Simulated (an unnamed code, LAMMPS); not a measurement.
**Which site? As in place of Si in amorphous Si (164 atoms)**

Aim: make As in place of Si at several sites of amorphous Si (164 atoms), relax each, and compare their energies.

Method: Kohn-Sham DFT, PBE, PAW (set soft_2), plane waves, in the unnamed code.

## (1) The starting structure

The cell holds 164 atoms: 164 Si. Cell: a = 15.076 Å, b = 15.076 Å, c = 15.076 Å, α = 90.0°, β = 90.0°, γ = 90.0°. 164 atoms (164 Si) placed at random at 2.23 g/cm³, melted at 3500 K for 10 ps at fixed volume with the Tersoff potential (Tersoff, Phys. Rev. B 39, 5566 (1989)). Quenched from 3500 K to 500 K at 200 K/ps and fixed volume, held 5 ps, then minimised at fixed cell.

What the set-up can't give: The quench rate of 200 K/ps is many orders above laboratory rates, so the cell is likely richer in defects and strain than a real sample. The network of bonds at the start is that of the classical potential that made the cell, and needn't be the one that DFT or experiment would give. Sampling is at Γ alone, for a cell whose shortest periodic width is 15 Å.

## (2) Single point at the start

The forces at the start show how far the geometry lies from a minimum of this functional.

File input.yaml:

```yaml
crystal:
  lattice:
    - [15.0762, 0.0, 0.0]
    - [0.0, 15.0762, 0.0]
    - [0.0, 0.0, 15.0762]
  atoms:
    - { symbol: Si, position: [0.07782, 0.23104, 0.20643] }
    - { symbol: Si, position: [0.45444, 0.68816, 0.4256] }
    - { symbol: Si, position: [0.30046, 0.39288, 0.19259] }
    - { symbol: Si, position: [0.22667, 0.19172, 0.79444] }
    - { symbol: Si, position: [0.5825, 0.65685, 0.83651] }
    - { symbol: Si, position: [0.74929, 0.92416, 0.07209] }
    - { symbol: Si, position: [0.53734, 0.38926, 0.96626] }
    - { symbol: Si, position: [0.1058, 0.95049, 0.67313] }
    - { symbol: Si, position: [0.84245, 0.48772, 0.4251] }
    - { symbol: Si, position: [0.32631, 0.29899, 0.43983] }
    - { symbol: Si, position: [0.19658, 0.83126, 0.17654] }
    - { symbol: Si, position: [0.27901, 0.56237, 0.95594] }
    - { symbol: Si, position: [0.35354, 0.16892, 0.87975] }
    - { symbol: Si, position: [0.95286, 0.32334, 0.9034] }
    - { symbol: Si, position: [0.57819, 0.93523, 0.26436] }
    - { symbol: Si, position: [0.6098, 0.90757, 0.41613] }
    - { symbol: Si, position: [0.13594, 0.49656, 0.99589] }
    - { symbol: Si, position: [0.50425, 0.57387, 0.62679] }
    - { symbol: Si, position: [0.55652, 0.46267, 0.52367] }
    - { symbol: Si, position: [0.407, 0.43976, 0.80019] }
    - { symbol: Si, position: [0.52974, 0.18302, 0.54945] }
    - { symbol: Si, position: [0.45252, 0.41641, 0.1913] }
    - { symbol: Si, position: [0.73084, 0.03347, 0.74174] }
    - { symbol: Si, position: [0.85502, 0.37989, 0.01277] }
    - { symbol: Si, position: [0.42059, 0.32474, 0.69523] }
    - { symbol: Si, position: [0.97204, 0.88701, 0.97623] }
    - { symbol: Si, position: [0.46713, 0.20196, 0.77839] }
    - { symbol: Si, position: [0.06637, 0.22189, 0.96971] }
    - { symbol: Si, position: [0.23771, 0.6219, 0.35656] }
    - { symbol: Si, position: [0.45348, 0.74163, 0.8731] }
    - { symbol: Si, position: [0.90185, 0.10644, 0.96666] }
    - { symbol: Si, position: [0.16514, 0.34936, 0.95283] }
    [... 126 atom lines left out ...]
    - { symbol: Si, position: [0.16694, 0.85754, 0.56524] }
    - { symbol: Si, position: [0.05839, 0.54761, 0.86408] }
    - { symbol: Si, position: [0.49197, 0.0831, 0.67423] }
    - { symbol: Si, position: [0.05137, 0.30584, 0.708] }
    - { symbol: Si, position: [0.79598, 0.61837, 0.50915] }
    - { symbol: Si, position: [0.6657, 0.15868, 0.48063] }
kpoints:
  mp_grid: { grid: [1, 1, 1] }
hamiltonian:
  xc: pbe
scf:
  occupations: { method: gaussian, width: 0.025 }
output:
  forces: true
```

Launch:

```console
$ dft run input.yaml --threads 4 --pin off --max-ram 8192MiB --backend cpu --events-out ev --progress --plain --runs-dir out
```

Numbers of over 12 decimals in the logs are rounded to 6 here.

The log of the run:

```text
[...]
Pseudopotentials: kind: paw
Pseudopotential: Si, paw, valence charge 4, recommended cutoff 420 eV (normal), Si.paw
[... 5 lines on functional and potentials left out ...]
Crystal: 164 atoms, lattice volume = 3426.697 Å³
Basis set: ecut = 420 eV, 67043 PW (Γ), exchange–correlation on 216×216×216 points (8 copies of the dense FFT grid, shifted against one another)
Bands: 492, of which v1, the nominal top of the filled ones, is band 328 counted from 1 (327 counted from 0)
Symmetry: 1 space group operations
Space group: P1 (ITA 1), of the structure as read, at distance tolerance 1.5e-4 Å
k-points: 1
[... 3 lines on functional and potentials left out ...]
Initial density: superposition of atomic densities (neutral atoms: chi_scale 0, normalization atom), corrected by the library's trained network
Initial wavefunctions: pseudopotential atomic-orbital guess
[...]
SCF iter   1: F=—  HF=-104213.716552 eV  |F-HF|=—  |Δ(HF+E_count)|=         —  Δρ=3.45e-3  dr2=1.27e0  ethr=1.77e-3  ⟨swp⟩=6.0  Hψ=2283  notcnv=0  defer=77
preconditioner: auto → Kerker (q_TF=auto, 2.071 Å⁻¹)  [metal: Δε(μ)=0.023 eV  Ē_g=7.399 eV  σ=0.025 eV  W_gap=0.48  n_scr=484 (ndim 8)  ℏωp=16.2 eV  f_vac=0.006  D(μ)=83.04/eV (n_scr^D=514)]
SCF iter   2: F=—  HF=-104213.611988 eV  |F-HF|=—  |Δ(HF+E_count)|=   1.05e-1  Δρ=1.98e-3  dr2=4.08e-1  ethr=1.93e-4  ⟨swp⟩=2.0  Hψ=569  notcnv=0  defer=123
preconditioner: auto → Resta (q_TF=auto, 2.071 Å⁻¹)  ε∞=5.8  [insulator: Δε(μ)=0.024 eV  Ē_g=7.397 eV  σ=0.025 eV  W_gap=0.50  n_scr=484 (ndim 8)  ℏωp=16.2 eV  f_vac=0.006  D(μ)=84.66/eV (n_scr^D=514)  ε∞_Penn≈5.8]
SCF iter   3: F=—  HF=-104213.568698 eV  |F-HF|=—  |Δ(HF+E_count)|=   4.33e-2  Δρ=3.87e-4  dr2=1.06e-2  ethr=6.22e-5  ⟨swp⟩=4.0  Hψ=674  notcnv=0  defer=36
automatic band count: iteration 3 solves 380 bands in place of 492: the levels show a gap, and the empty bands left out lie too high to hold charge; the band table lists the bands solved (type scf.n_extra_bands for more)
SCF iter   4: F=—  HF=-104213.570878 eV  |F-HF|=—  |Δ(HF+E_count)|=   2.18e-3  Δρ=1.56e-4  dr2=2.55e-3  ethr=1.62e-6  ⟨swp⟩=5.0  Hψ=1124  notcnv=0  defer=148
automatic band count: iteration 4 solves 492 bands in place of 380: the levels no longer show a gap clear of their residuals, so the SCF keeps every band
SCF iter   5: F=—  HF=-104213.571919 eV  |F-HF|=—  |Δ(HF+E_count)|=   1.04e-3  Δρ=5.49e-5  dr2=6.72e-4  ethr=3.88e-7  ⟨swp⟩=3.0  Hψ=903  notcnv=0  defer=148
SCF iter   6: F=—  HF=-104213.572020 eV  |F-HF|=—  |Δ(HF+E_count)|=   1.02e-4  Δρ=2.34e-5  dr2=1.12e-4  ethr=1.02e-7  ⟨swp⟩=3.0  Hψ=692  notcnv=0  defer=148
SCF iter   7: F=—  HF=-104213.572118 eV  |F-HF|=—  |Δ(HF+E_count)|=   9.72e-5  Δρ=9.42e-6  dr2=1.76e-5  ethr=1.70e-8  ⟨swp⟩=2.0  Hψ=509  notcnv=0  defer=148
SCF iter   8: F=—  HF=-104213.573602 eV  |F-HF|=—  |Δ(HF+E_count)|=   1.48e-3  Δρ=4.56e-6  dr2=3.73e-6  ethr=2.68e-9  ⟨swp⟩=3.0  Hψ=859  notcnv=0  defer=148
SCF iter   9: F=—  HF=-104213.573604 eV  |F-HF|=—  |Δ(HF+E_count)|=   1.25e-6  Δρ=1.60e-6  dr2=3.85e-7  ethr=5.69e-10  ⟨swp⟩=2.0  Hψ=509  notcnv=0  defer=148
SCF iter  10: F=-104213.573604 eV  HF=-104213.573604 eV  |F-HF|=2.50e-8  |Δ(HF+E_count)|=   2.72e-7  Δρ=6.67e-7  dr2=9.05e-8  ethr=1.52e-11  ⟨swp⟩=4.0  Hψ=1411  notcnv=0
SCF 1 converged in 10 iterations: F = -104213.573604 eV  dr2 = 9.05e-8
[...]
SCF converged after 10 iterations
Free energy (F): -104213.573604 eV
Harris-Foulkes:  -104213.573604 eV  (|F-HF|=2.50e-8)
Internal energy: -104213.543440 eV  (E = F + TS)
E sigma→0 (E₀):  -104213.558522 eV
Entropy (-TS):   -0.030164 eV (-0.184 meV/atom)
Fermi energy:    5.985821 eV
--- Per-component energies (eV) ---
[...]
Σ components = -104213.573604   (vs F -104213.573604, Δ=0.00e0)
--- Forces (eV/Å), atoms counted from 1 ---
  atom   1  Si     0.21299792    -0.24647669    -0.39855397
  atom   2  Si    -0.12901693     0.19366731     0.19334398
  atom   3  Si    -0.25156920    -0.05233557     0.16545206
  atom   4  Si    -0.01443581    -0.11869087     0.30612824
[...]
atom 164  Si     0.13378571     0.19525240     0.09515340
  max |Σ_I F_I| component: 2.00e-5 eV/Å
```

Run time: 52 s. Hardware: 4 threads of Arm Neoverse V1, shared host; peak memory 4.3 GiB; 3.4 min of CPU time.

The r.m.s. force at the start is 0.24 eV/Å.

## (3) Relaxation

With the cell held, the atoms are moved downhill towards a nearby minimum.

File input.yaml:

```yaml
crystal:
  lattice:
    - [15.0762, 0.0, 0.0]
    - [0.0, 15.0762, 0.0]
    - [0.0, 0.0, 15.0762]
  atoms:
    [... the 164 atom lines of step 2 ...]
kpoints:
  mp_grid: { grid: [1, 1, 1] }
hamiltonian:
  xc: pbe
scf:
  occupations: { method: gaussian, width: 0.025 }
output:
  forces: true
relax:
  f_tol: 0.05
  max_steps: 120
```

The log of the run:

```text
[...]
Crystal: 164 atoms, lattice volume = 3426.697 Å³
Basis set: ecut = 420 eV, 67043 PW (Γ), exchange–correlation on 216×216×216 points (8 copies of the dense FFT grid, shifted against one another)
Bands: 492, of which v1, the nominal top of the filled ones, is band 328 counted from 1 (327 counted from 0)
Symmetry: 1 space group operations
[...]
k-points: 1
[...]
SCF iter   1: F=—  HF=-104213.716552 eV  |F-HF|=—  |Δ(HF+E_count)|=         —  Δρ=3.45e-3  dr2=1.27e0  ethr=1.77e-3  ⟨swp⟩=6.0  Hψ=2283  notcnv=0  defer=77
[...]
SCF iter   6: F=—  HF=-104213.573560 eV  |F-HF|=—  |Δ(HF+E_count)|=   1.83e-4  Δρ=2.62e-5  dr2=1.27e-4  ethr=1.50e-7  ⟨swp⟩=2.0  Hψ=458  notcnv=0  defer=148
SCF iter   7: F=-104213.573594 eV  HF=-104213.573595 eV  |F-HF|=1.44e-6  |Δ(HF+E_count)|=   3.51e-5  Δρ=9.19e-6  dr2=1.46e-5  ethr=9.53e-9  ⟨swp⟩=2.0  Hψ=1294  notcnv=0
SCF 1 converged in 7 iterations: F = -104213.573594 eV  dr2 = 1.46e-5
[...]
relax step   1: F+E_penalty+E_count = -104213.57359395 eV  Δ(F+E_penalty+E_count) = +0.000e0 eV  max|allowed force component| = 8.612e-1 eV/Å  Δτ_max = 0.0000 Å  (7 SCF iters, dr2 threshold 6.25e-5 eV, accepted)
[...]
relax step   2: F+E_penalty+E_count = -104216.00642871 eV  Δ(F+E_penalty+E_count) = -2.433e0 eV  max|allowed force component| = 5.195e-1 eV/Å  Δτ_max = 0.1751 Å  (6 SCF iters, dr2 threshold 4.64e-5 eV, accepted)
[...]
relax step   3: F+E_penalty+E_count = -104217.09855218 eV  Δ(F+E_penalty+E_count) = -1.092e0 eV  max|allowed force component| = 6.220e-1 eV/Å  Δτ_max = 0.1950 Å  (6 SCF iters, dr2 threshold 1.69e-5 eV, accepted)
relax step   4: F+E_penalty+E_count = -104217.86462130 eV  Δ(F+E_penalty+E_count) = -7.661e-1 eV  max|allowed force component| = 6.890e-1 eV/Å  Δτ_max = 0.1955 Å  (6 SCF iters, dr2 threshold 1.00e-4 eV, accepted)
relax step   5: F+E_penalty+E_count = -104218.50005638 eV  Δ(F+E_penalty+E_count) = -6.354e-1 eV  max|allowed force component| = 3.970e-1 eV/Å  Δτ_max = 0.1951 Å  (6 SCF iters, dr2 threshold 1.00e-4 eV, accepted)
relax step   6: F+E_penalty+E_count = -104219.18284099 eV  Δ(F+E_penalty+E_count) = -6.828e-1 eV  max|allowed force component| = 7.360e-1 eV/Å  Δτ_max = 0.1959 Å  (7 SCF iters, dr2 threshold 5.23e-5 eV, accepted)
relax step   7: F+E_penalty+E_count = -104219.71227487 eV  Δ(F+E_penalty+E_count) = -5.294e-1 eV  max|allowed force component| = 6.209e-1 eV/Å  Δτ_max = 0.1947 Å  (7 SCF iters, dr2 threshold 1.00e-4 eV, accepted)
relax step   8: F+E_penalty+E_count = -104220.20104067 eV  Δ(F+E_penalty+E_count) = -4.888e-1 eV  max|allowed force component| = 4.945e-1 eV/Å  Δτ_max = 0.1947 Å  (7 SCF iters, dr2 threshold 1.00e-4 eV, accepted)
relax step   9: F+E_penalty+E_count = -104220.63152385 eV  Δ(F+E_penalty+E_count) = -4.305e-1 eV  max|allowed force component| = 5.304e-1 eV/Å  Δτ_max = 0.1968 Å  (6 SCF iters, dr2 threshold 1.00e-4 eV, accepted)
relax step  10: F+E_penalty+E_count = -104221.03502819 eV  Δ(F+E_penalty+E_count) = -4.035e-1 eV  max|allowed force component| = 6.142e-1 eV/Å  Δτ_max = 0.1970 Å  (6 SCF iters, dr2 threshold 1.00e-4 eV, accepted)
relax step  11: F+E_penalty+E_count = -104221.35244682 eV  Δ(F+E_penalty+E_count) = -3.174e-1 eV  max|allowed force component| = 6.080e-1 eV/Å  Δτ_max = 0.1969 Å  (6 SCF iters, dr2 threshold 1.00e-4 eV, accepted)
relax step  12: F+E_penalty+E_count = -104221.63580432 eV  Δ(F+E_penalty+E_count) = -2.834e-1 eV  max|allowed force component| = 3.996e-1 eV/Å  Δτ_max = 0.1949 Å  (6 SCF iters, dr2 threshold 1.00e-4 eV, accepted)
relax step  13: F+E_penalty+E_count = -104221.95249129 eV  Δ(F+E_penalty+E_count) = -3.167e-1 eV  max|allowed force component| = 3.371e-1 eV/Å  Δτ_max = 0.1979 Å  (7 SCF iters, dr2 threshold 6.90e-5 eV, accepted)
relax step  14: F+E_penalty+E_count = -104222.20376622 eV  Δ(F+E_penalty+E_count) = -2.513e-1 eV  max|allowed force component| = 2.141e-1 eV/Å  Δτ_max = 0.1951 Å  (7 SCF iters, dr2 threshold 4.91e-5 eV, accepted)
relax step  15: F+E_penalty+E_count = -104222.37819934 eV  Δ(F+E_penalty+E_count) = -1.744e-1 eV  max|allowed force component| = 2.310e-1 eV/Å  Δτ_max = 0.1941 Å  (8 SCF iters, dr2 threshold 1.85e-5 eV, accepted)
relax step  16: F+E_penalty+E_count = -104222.57223553 eV  Δ(F+E_penalty+E_count) = -1.940e-1 eV  max|allowed force component| = 5.183e-1 eV/Å  Δτ_max = 0.1954 Å  (7 SCF iters, dr2 threshold 2.15e-5 eV, accepted)
relax step  17: F+E_penalty+E_count = -104222.81811581 eV  Δ(F+E_penalty+E_count) = -2.459e-1 eV  max|allowed force component| = 6.987e-1 eV/Å  Δτ_max = 0.1951 Å  (6 SCF iters, dr2 threshold 1.00e-4 eV, accepted)
relax step  18: F+E_penalty+E_count = -104223.08635426 eV  Δ(F+E_penalty+E_count) = -2.682e-1 eV  max|allowed force component| = 6.466e-1 eV/Å  Δτ_max = 0.1950 Å  (6 SCF iters, dr2 threshold 1.00e-4 eV, accepted)
relax step  19: F+E_penalty+E_count = -104223.30329498 eV  Δ(F+E_penalty+E_count) = -2.169e-1 eV  max|allowed force component| = 2.502e-1 eV/Å  Δτ_max = 0.1950 Å  (7 SCF iters, dr2 threshold 1.00e-4 eV, accepted)
relax step  20: F+E_penalty+E_count = -104223.49056338 eV  Δ(F+E_penalty+E_count) = -1.873e-1 eV  max|allowed force component| = 1.601e-1 eV/Å  Δτ_max = 0.1980 Å  (8 SCF iters, dr2 threshold 9.38e-6 eV, accepted)
relax step  21: F+E_penalty+E_count = -104223.61238718 eV  Δ(F+E_penalty+E_count) = -1.218e-1 eV  max|allowed force component| = 2.608e-1 eV/Å  Δτ_max = 0.1950 Å  (9 SCF iters, dr2 threshold 3.84e-6 eV, accepted)
relax step  22: F+E_penalty+E_count = -104223.71893244 eV  Δ(F+E_penalty+E_count) = -1.065e-1 eV  max|allowed force component| = 1.606e-1 eV/Å  Δτ_max = 0.1947 Å  (7 SCF iters, dr2 threshold 2.79e-5 eV, accepted)
relax step  23: F+E_penalty+E_count = -104223.83097885 eV  Δ(F+E_penalty+E_count) = -1.120e-1 eV  max|allowed force component| = 3.763e-1 eV/Å  Δτ_max = 0.1981 Å  (9 SCF iters, dr2 threshold 9.78e-6 eV, accepted)
relax step  24: F+E_penalty+E_count = -104224.04523078 eV  Δ(F+E_penalty+E_count) = -2.143e-1 eV  max|allowed force component| = 8.190e-1 eV/Å  Δτ_max = 0.1940 Å  (8 SCF iters, dr2 threshold 5.37e-5 eV, accepted)
[...]
relax step  36: F+E_penalty+E_count = -104227.28823053 eV  Δ(F+E_penalty+E_count) = -3.079e-1 eV  max|allowed force component| = 4.270e-1 eV/Å  Δτ_max = 0.1946 Å  (6 SCF iters, dr2 threshold 1.00e-4 eV, accepted)
relax step  37: F+E_penalty+E_count = -104227.41153828 eV  Δ(F+E_penalty+E_count) = -1.233e-1 eV  max|allowed force component| = 3.004e-1 eV/Å  Δτ_max = 0.1946 Å  (6 SCF iters, dr2 threshold 1.00e-4 eV, accepted)
relax step  38: F+E_penalty+E_count = -104227.46260180 eV  Δ(F+E_penalty+E_count) = -5.106e-2 eV  max|allowed force component| = 2.008e-1 eV/Å  Δτ_max = 0.0744 Å  (6 SCF iters, dr2 threshold 4.46e-5 eV, accepted)
relax step  39: F+E_penalty+E_count = -104227.50650101 eV  Δ(F+E_penalty+E_count) = -4.390e-2 eV  max|allowed force component| = 1.247e-1 eV/Å  Δτ_max = 0.0796 Å  (6 SCF iters, dr2 threshold 1.80e-5 eV, accepted)
relax step  40: F+E_penalty+E_count = -104227.56883545 eV  Δ(F+E_penalty+E_count) = -6.233e-2 eV  max|allowed force component| = 1.413e-1 eV/Å  Δτ_max = 0.1953 Å  (6 SCF iters, dr2 threshold 5.99e-6 eV, accepted)
relax step  41: F+E_penalty+E_count = -104227.61020663 eV  Δ(F+E_penalty+E_count) = -4.137e-2 eV  max|allowed force component| = 1.477e-1 eV/Å  Δτ_max = 0.1207 Å  (6 SCF iters, dr2 threshold 7.69e-6 eV, accepted)
relax step  42: F+E_penalty+E_count = -104227.64255749 eV  Δ(F+E_penalty+E_count) = -3.235e-2 eV  max|allowed force component| = 1.172e-1 eV/Å  Δτ_max = 0.0983 Å  (6 SCF iters, dr2 threshold 2.18e-5 eV, accepted)
relax step  43: F+E_penalty+E_count = -104227.65488935 eV  Δ(F+E_penalty+E_count) = -1.233e-2 eV  max|allowed force component| = 6.899e-2 eV/Å  Δτ_max = 0.0351 Å  (6 SCF iters, dr2 threshold 8.66e-6 eV, accepted)
[...]
relax step  44: F+E_penalty+E_count = -104227.66368882 eV  Δ(F+E_penalty+E_count) = -8.799e-3 eV  max|allowed force component| = 3.660e-2 eV/Å  Δτ_max = 0.0285 Å  (6 SCF iters, accepted)
SCF converged after 6 iterations
Free energy (F): -104227.663689 eV
[...]
Internal energy: -104227.663689 eV  (E = F + TS)
E sigma→0 (E₀):  -104227.663689 eV
Entropy (-TS):   -0.000000 eV (-0.000 meV/atom)
Fermi energy:    5.917293 eV
[...]
Σ components = -104227.663689   (vs F -104227.663689, Δ=0.00e0)
--- Forces (eV/Å), atoms counted from 1 ---
  atom   1  Si     0.00664797     0.00452716     0.00858064
  atom   2  Si    -0.00453936     0.00772196    -0.00690018
  atom   3  Si    -0.00450385     0.00838957    -0.00452239
  atom   4  Si    -0.00163735    -0.00577548    -0.00250210
[...]
atom 164  Si    -0.00028900     0.00240121     0.00384525
  max |Σ_I F_I| component: 6.19e-5 eV/Å
--- Relaxed structure (44 steps of the walk, 44 accepted, 0 SCFs on fresh bases) ---
  F+E_penalty+E_count = -104227.66368882 eV   max|allowed force component| = 3.660e-2 eV/Å
  atoms:
    - { symbol: Si, position: [0.073576, 0.222438, 0.192557] }
    - { symbol: Si, position: [0.453314, 0.681410, 0.434248] }
    - { symbol: Si, position: [0.296424, 0.393390, 0.187812] }
    - { symbol: Si, position: [0.212235, 0.202312, 0.799703] }
[...]
- { symbol: Si, position: [0.670004, 0.164244, 0.476543] }
```

Run time: 25 min. Hardware: 4 threads; peak memory 4.3 GiB; 1.6 h of CPU time.

The relaxation converged after 44 steps, 14.1 eV below its start, with a largest force component of 0.037 eV/Å.

(Continued in part 2 of 3.)

[Logs are printed without paths, hosts, clocks, repeated set-up lines and the standing remarks that a program may print on its own settings, such as how far it seeks lower states.]

[Hosts, paths, dates, database ids (printed as entryN), source tags and the programs' standing remarks are cut or masked in the printed files.]
